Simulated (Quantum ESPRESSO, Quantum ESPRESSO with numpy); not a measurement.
# MgO2: electron mobility, acoustic against temperature, fitted and tested on a withheld row

System: MgO2, 1 Mg and 2 O in the cell, space group R-3m. Cell as run: a = 3.911, b = 3.911, c = 3.911 Å, angles 47.8, 47.8, 47.8°, 3 atoms. From the study “MgO2: polar coupling, polarons and model mobilities”.

Method: DFT PBEsol, scalar-relativistic, plane waves, PseudoDojo stringent norm-conserving pseudopotentials (Quantum ESPRESSO 7.5). Settings shared by all rows: cutoff 92 Ry, fixed occupations. The relaxation-time mobilities include in-scattering, computed again from the inputs after a first pass without it. The continuum model cannot tell whether a carrier traps itself on a few atoms, as holes do in many halides and oxides. Two models stand side by side: the polaron model dresses the carrier and counts polar modes alone, while the relaxation-time model keeps the bare mass and adds acoustic and impurity scattering, so their mobilities need not agree. Hellwarth's formula also reads low where kT is well under the phonon energy, by about 3kT/2ħω. These are closed-form models on parabolic, isotropic bands, good for trends.

Models at n = N_ionised = 1e16 cm^-3; no intervalley or optical deformation scattering.

The table, with one value held back:

| temperature (K) | electron mobility, acoustic (cm²/Vs) |
| --- | --- |
| 100 | 2430 |
| 150 | 1320 |
| 200 | 858 |
| 300 | 467 |
| 400 | ? |
| 500 | 217 |
| 700 | 131 |

Q: Fit the rows given and predict the electron mobility, acoustic at temperature = 400 K.

**Law.** Phonon-limited mobilities often follow a power of the temperature over a limited range, a straight line of ln μ against ln T. Only rows from 200 K up are used. In symbols, ln μ = c0 + c1 ln T, with electron mobility, acoustic in cm²/Vs.

**Fit.** Least squares on 4 rows: the means are 5.94195 for ln T and 5.789 for ln μ; the sums about the means are Sxx = 0.916402 and Sxy = -1.37478. So c1 = Sxy/Sxx = -1.5002 and c0 = 5.789 − c1 × 5.94195 = 14.703.

| temperature (K) | ln T | ln μ | computed | fit | computed − fit |
| --- | --- | --- | --- | --- | --- |
| 200 | 5.2983 | 6.7546 | 858 | 857.9 | 0.1 |
| 300 | 5.7038 | 6.1463 | 467 | 466.9 | 0.1 |
| 500 | 6.2146 | 5.3799 | 217 | 217.0 | 0.0 |
| 700 | 6.5511 | 4.8752 | 131 | 131.0 | 0.0 |

The exponent is c1 = -1.5, so μ goes as T^-1.5 over this range. This recovers the T^(−3/2) law that the deformation-potential formula has built in.

**Prediction.** At temperature = 400 K, ln T = 5.9915, the fit gives ln μ = 5.7146, so the law predicts 303.2 cm²/Vs. The computed value is 304 cm²/Vs, 0.8 above the prediction (0.2 % of it). The row lies between fitted rows, so this is an interpolation.

Measured cost of this study's runs, whether or not they are used above (PBEsol, MgO2, 3 atoms, cutoff 92 Ry), on shared hosts:

| program | run | k-mesh | dense mesh | hardware | runs | wall time |
| --- | --- | --- | --- | --- | --- | --- |
| Quantum ESPRESSO's pw.x | SCF | 6×6×6 | – | 4 MPI ranks of Arm Neoverse V2 | 1 | 5.8 s |
| Quantum ESPRESSO's pw.x | cell relaxation | 9×9×9 | – | 4 MPI ranks of Arm Neoverse V2 | 1 | 1.9 min |
| Quantum ESPRESSO's pw.x | SCF | 9×9×9 | – | 4 MPI ranks of Arm Neoverse V2 | 1 | 16 s |
| Quantum ESPRESSO's pw.x | states at fixed density | 12×12×12 | 12×12×12 | 4 MPI ranks of Arm Neoverse V2 | 1 | 23 s |
| Quantum ESPRESSO's pw.x | bands at fixed density | – | – | 4 MPI ranks of Arm Neoverse V2 | 8 | 1.1 to 12 s each |
| Quantum ESPRESSO's pw.x | relaxation of atoms | 9×9×9 | – | 4 MPI ranks of Arm Neoverse V2 | 6 | 32 s to 2.8 min each |
| Quantum ESPRESSO's ph.x | phonons by linear response | 9×9×9 | – | 4 MPI ranks of Arm Neoverse V2 | 1 | 8.6 min |
| Quantum ESPRESSO's dynmat.x | zone-centre modes, IR and Raman | 9×9×9 | – | 1 thread of Arm Neoverse V2 | 3 | 0.45 s each |

Each time is that of one step. Some steps read the files of earlier runs, which need not all be listed here.

[Hosts, paths, dates, database ids (printed as entryN), source tags and the programs' standing remarks are cut or masked in the printed files.]
